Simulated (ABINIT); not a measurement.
**CaS (Oldhamite): G0W0 with ABINIT, start to end**

How does a plane-wave GW calculation on CaS (Oldhamite) run from the first input to the gap?

Main program and level: ABINIT 10.8.3; PBE and many-body steps on it, plane waves.

This is a report of a sequence of runs, with most program output left out.

The database entry behind the starting cell differs from later determinations by our own check (0.1 to 0.3 % short, probably kX units), so it need not match the best structure at ambient conditions.

### Step 1. The starting structure

Symmetry: Fm-3m, No. 225, cubic system. Conventional cell: a = 5.686 Å, b = 5.686 Å, c = 5.686 Å, α = 90.00°, β = 90.00°, γ = 90.00°. Nearest to Ca lie 6 S at 2.84 Å. Nearest to S lie 6 Ca at 2.84 Å. Farther neighbours and most contacts between anions are not listed.

The cell and positions come from the Crystallography Open Database and are kept as given unless a step says otherwise.

### Step 2. Ground state

This step: ABINIT 10.8.3; DFT, PBE, plane waves, norm-conserving pseudopotentials.

The ground-state density comes first.

The input, run.abi:

```
acell 3*1.0 Angstrom
rprim 
  -0.000000000000 2.843000000000 2.843000000000
  2.843000000000 -0.000000000000 2.843000000000
  2.843000000000 2.843000000000 -0.000000000000
ntypat 2
znucl 20 16
natom 2
typat 1 2
xred 
  0.000000000000 0.000000000000 0.000000000000
  0.500000000000 0.500000000000 0.500000000000
pp_dirpath "pseudos"
pseudos "Ca.upf, S.upf"
ecut 28
ngkpt 6 6 6
nshiftk 1
shiftk 0 0 0
kptopt 1
chksymbreak 0
nband 13
occopt 1
tolvrs 1e-10
nstep 60
prtwf 0
optforces 0
optstress 0
indata_prefix "in"
outdata_prefix "out"
tmpdata_prefix "tmp"
```

Launch:

```console
$ OMP_NUM_THREADS=1 mpirun -n 4 abinit run.abi > log
```

It took 6.7 s on 4 MPI ranks of Arm Neoverse V1, shared host; peak memory 0.28 GiB; 26 s of CPU time.

Numbers from this step:

* total energy: -1358.0671 eV
* gap: 2.353 eV
* k of the valence top: 0, 0, 0
* k of the conduction bottom: 0.5, 0.5, 0
* least direct gap: 3.162 eV

The gap is indirect, with the least direct gap 0.81 eV higher.

### Step 3. Bands along the symmetry lines

The cheap functional maps the bands first; the places of the edges decide which points the dearer methods must see.

The input, run.abi:

```
acell 3*1.0 Angstrom
rprim 
  -0.000000000000 2.843000000000 2.843000000000
  2.843000000000 -0.000000000000 2.843000000000
  2.843000000000 2.843000000000 -0.000000000000
ntypat 2
znucl 20 16
natom 2
typat 1 2
xred 
  0.000000000000 0.000000000000 0.000000000000
  0.500000000000 0.500000000000 0.500000000000
pp_dirpath "pseudos"
pseudos "Ca.upf, S.upf"
ecut 28
iscf -2
irdden 1
kptopt 0
nkpt 50
kpt 
  0.00000000 0.00000000 0.00000000
  0.06250000 0.00000000 0.06250000
  0.12500000 0.00000000 0.12500000
  0.18750000 0.00000000 0.18750000
  0.25000000 0.00000000 0.25000000
  0.31250000 0.00000000 0.31250000
  0.37500000 0.00000000 0.37500000
  0.43750000 0.00000000 0.43750000
  0.50000000 0.00000000 0.50000000
  0.51562500 0.03125000 0.51562500
  0.53125000 0.06250000 0.53125000
  0.54687500 0.09375000 0.54687500
  0.56250000 0.12500000 0.56250000
  0.57812500 0.15625000 0.57812500
  0.59375000 0.18750000 0.59375000
  0.60937500 0.21875000 0.60937500
  0.62500000 0.25000000 0.62500000
  0.37500000 0.37500000 0.75000000
  0.32812500 0.32812500 0.65625000
  0.28125000 0.28125000 0.56250000
  0.23437500 0.23437500 0.46875000
  0.18750000 0.18750000 0.37500000
  0.14062500 0.14062500 0.28125000
  0.09375000 0.09375000 0.18750000
  0.04687500 0.04687500 0.09375000
  0.00000000 0.00000000 0.00000000
  0.06250000 0.06250000 0.06250000
  0.12500000 0.12500000 0.12500000
  0.18750000 0.18750000 0.18750000
  0.25000000 0.25000000 0.25000000
  0.31250000 0.31250000 0.31250000
  0.37500000 0.37500000 0.37500000
  0.43750000 0.43750000 0.43750000
  0.50000000 0.50000000 0.50000000
  0.50000000 0.46875000 0.53125000
  0.50000000 0.43750000 0.56250000
  0.50000000 0.40625000 0.59375000
  0.50000000 0.37500000 0.62500000
  0.50000000 0.34375000 0.65625000
  0.50000000 0.31250000 0.68750000
  0.50000000 0.28125000 0.71875000
  0.50000000 0.25000000 0.75000000
  0.50000000 0.21875000 0.71875000
  0.50000000 0.18750000 0.68750000
  0.50000000 0.15625000 0.65625000
  0.50000000 0.12500000 0.62500000
  0.50000000 0.09375000 0.59375000
  0.50000000 0.06250000 0.56250000
  0.50000000 0.03125000 0.53125000
  0.50000000 0.00000000 0.50000000
istwfk *1
nband 15
nbdbuf 2
tolwfr 1e-08
nstep 40
prtwf 0
prtvol 0
indata_prefix "in"
outdata_prefix "out"
tmpdata_prefix "tmp"
```

Wall time 13 s (4 MPI ranks); peak memory 0.26 GiB.

Numbers from this step:

```yaml
gap: 2.353 eV
k_of_the_valence_top: 0, 0, 0
k_of_the_conduction_bottom: 0.5, 0, 0.5
least_direct_gap: 3.162 eV
```

The gap is 2.353 eV, as in the run before at this level.

The electronic bands at the labelled points (eV, zero at the top of the highest filled band; v1 is the highest filled band, c1 the lowest empty one):

| point | v4 | v3 | v2 | v1 | c1 | c2 | c3 | c4 |
| --- | --- | --- | --- | --- | --- | --- | --- | --- |
| Γ | -11.34 | 0.00 | 0.00 | 0.00 | 4.16 | 4.16 | 4.16 | 4.18 |
| halfway | -10.92 | -1.97 | -0.53 | -0.53 | 3.10 | 5.15 | 5.21 | 5.90 |
| X | -10.71 | -2.28 | -0.81 | -0.81 | 2.35 | 5.60 | 6.05 | 6.79 |
| halfway | -10.68 | -2.22 | -1.19 | -0.88 | 2.76 | 5.87 | 6.41 | 6.67 |
| U | -10.61 | -2.04 | -1.87 | -1.02 | 3.68 | 6.31 | 6.43 | 6.44 |
| jump to K | -10.61 | -2.04 | -1.87 | -1.02 | 3.68 | 6.31 | 6.43 | 6.44 |
| halfway | -10.83 | -2.10 | -0.90 | -0.89 | 4.63 | 4.96 | 5.25 | 5.84 |
| Γ | -11.34 | 0.00 | 0.00 | 0.00 | 4.16 | 4.16 | 4.16 | 4.18 |
| halfway | -10.95 | -1.83 | -0.67 | -0.67 | 4.29 | 4.97 | 4.97 | 6.18 |
| L | -10.52 | -3.10 | -1.16 | -1.16 | 5.23 | 6.07 | 6.20 | 6.20 |
| halfway | -10.56 | -2.64 | -1.50 | -1.17 | 4.99 | 5.31 | 6.45 | 6.77 |
| W | -10.59 | -1.79 | -1.79 | -1.55 | 4.83 | 4.83 | 6.01 | 6.43 |
| halfway | -10.65 | -2.16 | -1.21 | -1.20 | 3.16 | 5.83 | 6.32 | 6.60 |
| X | -10.71 | -2.28 | -0.81 | -0.81 | 2.35 | 5.60 | 6.05 | 6.79 |

### Step 4. Empty states on the mesh, 4×4×4 mesh, 120 bands

The sums over transitions need many empty states on a uniform mesh; this step solves for them.

The input, run.abi:

```
acell 3*1.0 Angstrom
rprim 
  -0.000000000000 2.843000000000 2.843000000000
  2.843000000000 -0.000000000000 2.843000000000
  2.843000000000 2.843000000000 -0.000000000000
ntypat 2
znucl 20 16
natom 2
typat 1 2
xred 
  0.000000000000 0.000000000000 0.000000000000
  0.500000000000 0.500000000000 0.500000000000
pp_dirpath "pseudos"
pseudos "Ca.upf, S.upf"
ecut 28
ngkpt 4 4 4
nshiftk 1
shiftk 0 0 0
kptopt 1
chksymbreak 0
irdden 1
istwfk *1
nband 120
prtvol 0
optdriver 6
gwr_task "HDIAGO"
paral_kgb 0
occopt 1
indata_prefix "in"
outdata_prefix "out"
tmpdata_prefix "tmp"
```

Run time: 22 s. Hardware: 4 MPI ranks; peak memory 1.3 GiB; 88 s of CPU time.

Numbers from this step:

```
gap                                                           : 2.353 eV
k of the valence top                                          : 0, 0, 0
k of the conduction bottom                                    : 0.5, 0.5, 0
least direct gap                                              : 3.162 eV
k points computed                                             : 8
lowest point of the top converged band, above the valence top : 85.8463 eV
```

On this mesh the gap is 2.353 eV.

### Step 5. Screening, 4×4×4 mesh, 112 bands, screening to 163.3 eV

The RPA dielectric matrix is built and inverted for each q.

This step: RPA screening on PBE, plane waves, norm-conserving pseudopotentials.

Changes to run.abi since step 4:

```diff
@@ -20,10 +20,11 @@
 chksymbreak 0
-irdden 1
 istwfk *1
-nband 120
-prtvol 0
-optdriver 6
-gwr_task "HDIAGO"
-paral_kgb 0
 occopt 1
+irdwfk 1
+optdriver 3
+nband 112
+ecuteps 6
+inclvkb 2
+awtr 1
+symchi 1
 indata_prefix "in"
```

The job ended after 21 s (4 MPI ranks; peak memory 0.68 GiB).

This step gave:

```
ε∞ with local fields, on this mesh, along the program's q direction : 5.040
the same without local fields                                       : 5.904
plasma frequency                                                    : 21.91 eV
plane waves in the screening matrix                                 : 229
```

Local fields lower ε∞ by 15 %. On a Γ-centred mesh this coarse the value itself is usually too large, while a short band sum pulls it down.

### Step 6. Self-energy, 4×4×4 mesh, 112 bands, screening to 163.3 eV

The self-energy is evaluated for the states that the input lists, and the levels follow from it, in one-shot runs by the linearised quasiparticle equation.

This step: G0W0 on PBE, plane waves, norm-conserving pseudopotentials.

Changes to run.abi since step 5:

```diff
@@ -23,8 +23,17 @@
 irdwfk 1
-optdriver 3
+optdriver 4
 nband 112
+gwcalctyp 0
+ecutsigx 28
+symsigma 1
+nkptgw 2
+kptgw 
+  0.0000000000 0.0000000000 0.0000000000
+  0.5000000000 0.5000000000 0.0000000000
+bdgw 
+  6 11
+  7 10
 ecuteps 6
-inclvkb 2
-awtr 1
-symchi 1
+irdscr 1
+ppmodel 1
 indata_prefix "in"
```

Run time: 10 s. Hardware: 4 MPI ranks; peak memory 0.73 GiB; 41 s of CPU time.

This step gave:

- G0W0 gap on the points computed: 4.218 eV
- starting gap on the mesh: 2.353 eV
- k of the valence top: 0, 0, 0
- k of the conduction bottom: 0.5, 0.5, 0
- Z at the valence top: 0.783
- Z at the conduction bottom: 0.819
- least direct G0W0 gap on the computed points: 5.121 eV

The gap on the mesh goes from 2.35 eV to 4.22 eV, a correction of +1.86 eV.

Limits: finite bands, cutoff and mesh; coarse k mesh. v1 is the top filled band, c1 the lowest empty one. The levels before and after the correction (eV, zero at the valence-band top of each column):

|  | conduction bottom | valence top |
| --- | --- | --- |
| Kohn-Sham | 2.35 | 0.00 |
| G0W0 | 4.22 | 0.00 |

|  | level | energy (eV) |
| --- | --- | --- |
| Kohn-Sham | Γ v3-v1 | 0.000 |
| Kohn-Sham | Γ c1-c3 | 4.163 |
| Kohn-Sham | (0.5 0.5 0) v2-v1 | -0.809 |
| Kohn-Sham | (0.5 0.5 0) c1 | 2.353 |
| Kohn-Sham | (0.5 0.5 0) c2 | 5.600 |
| G0W0 | Γ v3-v1 | 0.000 |
| G0W0 | Γ c1-c3 | 6.542 |
| G0W0 | (0.5 0.5 0) v2-v1 | -0.903 |
| G0W0 | (0.5 0.5 0) c1 | 4.218 |
| G0W0 | (0.5 0.5 0) c2 | 8.550 |

### Step 7. Where the time went

Times are wall times on 4 MPI ranks of Arm Neoverse V1, shared host, good to a factor of about two.

| step | time | share | memory (GiB) |
| --- | --- | --- | --- |
| ground state | 6.7 s | 9 % | 0.28 |
| bands along the symmetry lines | 13 s | 17 % | 0.26 |
| empty states on the mesh | 22 s | 30 % | 1.3 |
| screening | 21 s | 29 % | 0.68 |
| self-energy | 10 s | 14 % | 0.73 |

### Step 8. Outcome

```
PBE gap              : 2.35 eV, indirect
G0W0 gap on the mesh : 4.22 eV
GW settings          : 4×4×4 mesh, 112 bands, screening to 163.3 eV, Godby-Needs plasmon pole
known limits         : not at the basis limit; coarse k mesh
```

In words: G0W0 moves the gap on the mesh from 2.35 eV to 4.22 eV (+1.86 eV), with Z of 0.78 and 0.82 at the edges. Local fields lower the RPA ε∞ on this mesh from 5.90 to 5.04; a Γ-centred mesh this coarse tends to raise both, most where the direct gap is narrow, while a short band sum lowers them. Only 2 of the mesh's irreducible points were corrected, so a valley elsewhere could overtake. Bands and cutoff are finite, so the gap is not at the basis limit. The miss can reach some tenths of an eV and take either sign; the mesh is an error of its own. In the G0W0 run levels were corrected at 2 k points alone, so a gap called «on the mesh» is the least over those, and an edge elsewhere would be missed. The 4×4×4 mesh is coarse for this cell, which bears on the long-range parts of exchange and screening.

[Paths, hosts, dates, memory and timing lines, banners, echoed tables and standing remarks are left out of the program output.]

[Logs are printed without paths, hosts, clocks, repeated set-up lines and the standing remarks that a program may print on its own settings, such as how far it seeks lower states.]

[Runs of the session that timed out or met a known fault of the program may be left out.]

[Hosts, paths, dates, database ids (printed as entryN), source tags and the programs' standing remarks are cut or masked in the printed files.]

[G0W0 gaps are taken among the corrected bands and points alone; a level outside them can change the order at an edge.]

[Where the unnamed code stands beside ABINIT at settings called matched, ABINIT's density can come from a denser mesh and the files from another edition; pairs whose starting gaps differed by over 0.03 eV were left out, so agreement reads better than it is.]
